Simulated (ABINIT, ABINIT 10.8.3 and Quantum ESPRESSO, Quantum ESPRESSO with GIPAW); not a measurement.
# Shieldings in MgI2 in space group P-3m1 from a nuclear dipole's orbital moment

Aim: the absolute shielding of each site of MgI2 in space group P-3m1 by linear response (GIPAW) and by the converse method, at several levels, with their costs.

Main program and level: ABINIT 10.8.3 and Quantum ESPRESSO with GIPAW; DFT, plane-wave PAW; levels as the steps name them.

The database entry behind the starting cell has ideal inner coordinates that were not refined, so it need not match the best structure at ambient conditions.

### Step 1. The starting structure

Symmetry: P-3m1, No. 164, trigonal system. The conventional cell has a = 4.140 Å, b = 4.140 Å, c = 6.880 Å, α = 90.00°, β = 90.00°, γ = 120.00°. Nearest to I lie 3 Mg at 2.94 Å. Nearest to Mg lie 6 I at 2.94 Å. Farther neighbours and most contacts between anions are not listed.

Coordinates:

```cif
data_structure
_symmetry_space_group_name_H-M 'P-3m1'
_symmetry_Int_Tables_number 164
_cell_length_a 4.1400
_cell_length_b 4.1400
_cell_length_c 6.8800
_cell_angle_alpha 90.000
_cell_angle_beta 90.000
_cell_angle_gamma 120.000
_cell_volume 102.12
loop_
_atom_site_label
_atom_site_type_symbol
_atom_site_symmetry_multiplicity
_atom_site_Wyckoff_symbol
_atom_site_fract_x
_atom_site_fract_y
_atom_site_fract_z
_atom_site_occupancy
I1 I 2 d 0.66667 0.33333 0.75000 1
Mg1 Mg 1 a 0.00000 0.00000 0.00000 1
```

### Step 2. GIPAW: ground state

The first road is linear response to a uniform field, which keeps the symmetry and yields every site at once.

A patched development version of Quantum ESPRESSO; PAW files made with ld1.x from the pslibrary 1.0.0 recipes.

Input file scf.in:

```
&control
  calculation = 'scf'
  prefix = 'x'
  outdir = './tmp/'
  pseudo_dir = './'
/
&system
  ibrav = 0
  nat = 3
  ntyp = 2
  ecutwfc = 65
  ecutrho = 390
  nbnd = 14
/
&electrons
  conv_thr = 1.0d-10
  mixing_beta = 0.7
  electron_maxstep = 100
/
ATOMIC_SPECIES
  I 126.904 I.pbe-n-kjpaw_psl.1.0.0-gipaw.UPF
  Mg 24.305 Mg.pbe-spnl-kjpaw_psl.1.0.0-gipaw.UPF
CELL_PARAMETERS angstrom
  4.14000000 0.00000000 0.00000000
  -2.07000000 3.58534517 0.00000000
  0.00000000 0.00000000 6.88000000
ATOMIC_POSITIONS crystal
  I 0.66666667 0.33333333 0.75000000
  I 0.33333333 0.66666667 0.25000000
  Mg 0.00000000 0.00000000 0.00000000
K_POINTS automatic
  7 7 4 0 0 0
```

Run with:

```console
$ mpirun -np 4 pw.x -nk 4 -in scf.in > scf.out
```

Numbers of over 12 decimals in the logs are rounded to 6 here.

The program printed:

```text
[...]
as large as its charge; the limit is 4.5
     Functions over the limit replaced by smooth ones with the moment of the charge, as mend_augmentation asks: 1
     This moves results (see INPUT_PW). Waves and levels in the save fit builds from 8.0dev_s219 on
     using ibrav=0 with symmetry is DISCOURAGED, use correct ibrav instead

     bravais-lattice index     =            0
     lattice parameter (alat)  =       7.8235  a.u.
     unit-cell volume          =     689.1541 (a.u.)^3
     number of atoms/cell      =            3
     number of atomic types    =            2
     number of electrons       =        24.00
     number of Kohn-Sham states=           14
     kinetic-energy cutoff     =      65.0000  Ry
     charge density cutoff     =     390.0000  Ry
     scf convergence threshold =      1.0E-10
     mixing beta               =       0.7000
     number of iterations used =            8  plain     mixing
     Exchange-correlation= SLA-PW-PBX-PBC
                           (   1   4   3   4   0   0   0)
[...]
I                 7.00   126.90400     I ( 1.00)
     Mg               10.00    24.30500     Mg( 1.00)

     12 Sym. Ops., with inversion, found
[...]
number of k points=    28
[...]
Dense  grid:    89691 G-vectors     FFT dimensions: (  50,  50,  81)

     Smooth grid:    48721 G-vectors     FFT dimensions: (  45,  45,  72)

     Check: negative core charge=   -0.000005

     Initial potential from superposition of free atoms

     starting charge      23.9989, renormalised to      24.0000
     Starting wfcs are   13 atomic +    1 random wfcs

     Self-consistent Calculation

     iteration #  1     ecut=    65.00 Ry     beta= 0.70
     Davidson diagonalization with overlap
     ethr =  1.00E-02,  avg # of iterations =  5.1

     Threshold (ethr) on eigenvalues was too large:
     Diagonalizing with lowered threshold

     Davidson diagonalization with overlap
     ethr =  2.03E-04,  avg # of iterations =  4.0

     total energy              =    -899.42669237 Ry
     estimated scf accuracy    <       0.04480482 Ry

     iteration #  2     ecut=    65.00 Ry     beta= 0.70
     Davidson diagonalization with overlap
     ethr =  1.87E-04,  avg # of iterations =  2.5

     total energy              =    -899.43341494 Ry
     estimated scf accuracy    <       0.01980997 Ry

     iteration #  3     ecut=    65.00 Ry     beta= 0.70
[...]
total energy              =    -899.43854522 Ry
     estimated scf accuracy    <       0.00338592 Ry

[...]
total energy              =    -899.43935192 Ry
[...]
iteration #  8     ecut=    65.00 Ry     beta= 0.70
     Davidson diagonalization with overlap
     ethr =  1.23E-11,  avg # of iterations =  5.2

     total energy              =    -899.43935192 Ry
     estimated scf accuracy    <          1.7E-09 Ry

     iteration #  9     ecut=    65.00 Ry     beta= 0.70
     Davidson diagonalization with overlap
     ethr =  6.93E-12,  avg # of iterations =  2.0

     The highest empty levels of an scf can be off by 1 eV or more

     End of self-consistent calculation
     [one-electron energies left out]

     highest occupied, lowest unoccupied level (ev):     3.2721    6.7733

!    total energy              =    -899.43935192 Ry
     total all-electron energy =    -28866.704267 Ry
     estimated scf accuracy    <          3.3E-11 Ry

     The total energy is the sum of the following terms:
     one-electron contribution =    -129.80826039 Ry
     hartree contribution      =      69.71019250 Ry
     xc contribution           =     -49.13987274 Ry
     ewald contribution        =     -82.29208117 Ry
     one-center paw contrib.   =    -707.90933012 Ry

     convergence has been achieved in   9 iterations
[...]
JOB DONE.
```

It took 16 s on 4 MPI ranks of Arm Neoverse V2, shared host; peak memory 0.72 GiB; 64 s of CPU time.

### Step 3. GIPAW: response

Input file nmr.in:

```
&inputgipaw
  job = 'nmr'
  prefix = 'x'
  tmp_dir = './tmp/'
  restart_mode = 'from_scratch'
  verbosity = 'low'
  q_gipaw = 0.01
  spline_ps = .true.
  conv_threshold = 1.0d-11
  use_nmr_macroscopic_shape = .false.
  pawproj(1) = .true.
  pawproj(2) = .true.
/
```

Run with:

```console
$ mpirun -np 4 gipaw.x -in nmr.in > nmr.out
```

The program printed:

```text
[banner, memory and clock lines left out]
[a note of our patched build left out]

     Parallelizing q-star over 1 images

     IMPORTANT: XC functional enforced from input :
     Exchange-correlation= PBE
                           (   1   4   3   4   0   0   0)
     Any further DFT definition will be discarded
     Please, verify this is what you really want

     In I.pbe-n-kjpaw_psl.1.0.0-gipaw.UPF the largest augmentation function (projectors 1 and 4, L = 1) is 6.9 times
     as large as its charge; the limit is 4.5
     Functions over the limit replaced by smooth ones with the moment of the charge, as in the saved run: 1

     Check: negative core charge=   -0.000005
[...]
WARNING: some symmetry operations do not permute x, y and z, so the susceptibility and the shape term are
     wrong: all shieldings move alike (in wurtzite BN nosym gave 13 and 6 ppm more at 3 and 6 points an axis).
     Run pw.x with nosym, and raise the mesh until the susceptibility stays

     alpha_pv=    150.5612 eV

     spline_ps is .false., expect some extrapolation errors

     q-space interpolation up to    78.00 Rydberg

     GIPAW job: nmr
     NMR macroscopic correction: no
[...]
Computing the magnetic susceptibility     isolve=0    ethr=  0.1000E-10
     Starting from scratch
     k-point #    1 of    28      pool #  1    cpu time:       0.8
[...]
End of magnetic susceptibility calculation

     f-sum rule (1st term):
           -21.4847          0.0000          0.0000
             0.0000        -21.4847          0.0000
             0.0000         -0.0000        -21.4708

     f-sum rule (2nd term):
            -0.1280         -0.0000          0.0000
            -0.0000         -0.1280          0.0000
             0.0000         -0.0000         -0.1274

     f-sum rule (should be   -21.5975):
           -21.6127         -0.0000          0.0000
             0.0000        -21.6127          0.0000
             0.0000         -0.0000        -21.5982

[... susceptibilities left out ...]
     Contributions to the NMR chemical shifts: -------------------------------

     Macroscopic shape contribution in ppm:                    0.00
             0.0000          0.0000          0.0000
             0.0000          0.0000          0.0000
             0.0000          0.0000          0.0000

     Core contribution in ppm:

     Atom  1  I   pos: (  0.500000  0.288675  1.246377)  core sigma:        5697.05
     Atom  2  I   pos: ( -0.000000  0.577350  0.415459)  core sigma:        5697.05
     Atom  3  Mg  pos: (  0.000000  0.000000  0.000000)  core sigma:         412.82

     Bare contribution in ppm:

     Atom  1  I   pos: (  0.500000  0.288675  1.246377)  bare sigma:          40.87
[...]
Atom  2  I   pos: ( -0.000000  0.577350  0.415459)  bare sigma:          40.87
[...]
Atom  3  Mg  pos: (  0.000000  0.000000  0.000000)  bare sigma:          95.57
[...]
Diamagnetic contribution in ppm:

     Atom  1  I   pos: (  0.500000  0.288675  1.246377)  dia sigma:          -1.86
[...]
Atom  2  I   pos: ( -0.000000  0.577350  0.415459)  dia sigma:          -1.86
[...]
Atom  3  Mg  pos: (  0.000000  0.000000  0.000000)  dia sigma:         168.71
[...]
Paramagnetic contribution in ppm:

     Atom  1  I   pos: (  0.500000  0.288675  1.246377)  para sigma:       -2781.68
[...]
Atom  2  I   pos: ( -0.000000  0.577350  0.415459)  para sigma:       -2781.68
[...]
Atom  3  Mg  pos: (  0.000000  0.000000  0.000000)  para sigma:         238.11
[...]
Paramagnetic US occ-occ contribution in ppm:

     Atom  1  I   pos: (  0.500000  0.288675  1.246377)  para_oo sigma:          -1.03
[...]
Atom  2  I   pos: ( -0.000000  0.577350  0.415459)  para_oo sigma:          -1.03
[...]
Atom  3  Mg  pos: (  0.000000  0.000000  0.000000)  para_oo sigma:          -0.55
[...]
Paramagnetic US L_R Q_R contribution in ppm:

     Atom  1  I   pos: (  0.500000  0.288675  1.246377)  para_lq sigma:         824.87
[...]
Atom  2  I   pos: ( -0.000000  0.577350  0.415459)  para_lq sigma:         824.87
[...]
Atom  3  Mg  pos: (  0.000000  0.000000  0.000000)  para_lq sigma:        -357.51
[...]
Total NMR chemical shifts in ppm: ---------------------------------------
     (adopting the Simpson convention for anisotropy and asymmetry)-----------

     Atom  1  I   pos: (  0.500000  0.288675  1.246377)  Total sigma:        3778.22
[...]
I       1    anisotropy:   -100.77    eta:    0.0000
[...]
Atom  2  I   pos: ( -0.000000  0.577350  0.415459)  Total sigma:        3778.22
[...]
Atom  3  Mg  pos: (  0.000000  0.000000  0.000000)  Total sigma:         557.15
[...]
Mg      3    anisotropy:     -3.41    eta:    0.0000
[...]
```

Elapsed: 4.3 min, on 4 MPI ranks; peak memory 0.45 GiB.

The warning on the susceptibility touches the shape term alone, which is left out here.

(Part 1 of 2 ends here.)

[Banner, clock, file and dataset-listing lines were taken out of the logs.]

[Logs are printed without paths, hosts, clocks, repeated set-up lines and the standing remarks that a program may print on its own settings, such as how far it seeks lower states.]

[Hosts, paths, dates, database ids (printed as entryN), source tags and the programs' standing remarks are cut or masked in the printed files.]

[This study's Quantum ESPRESSO runs used a patched development version (8.0dev).]
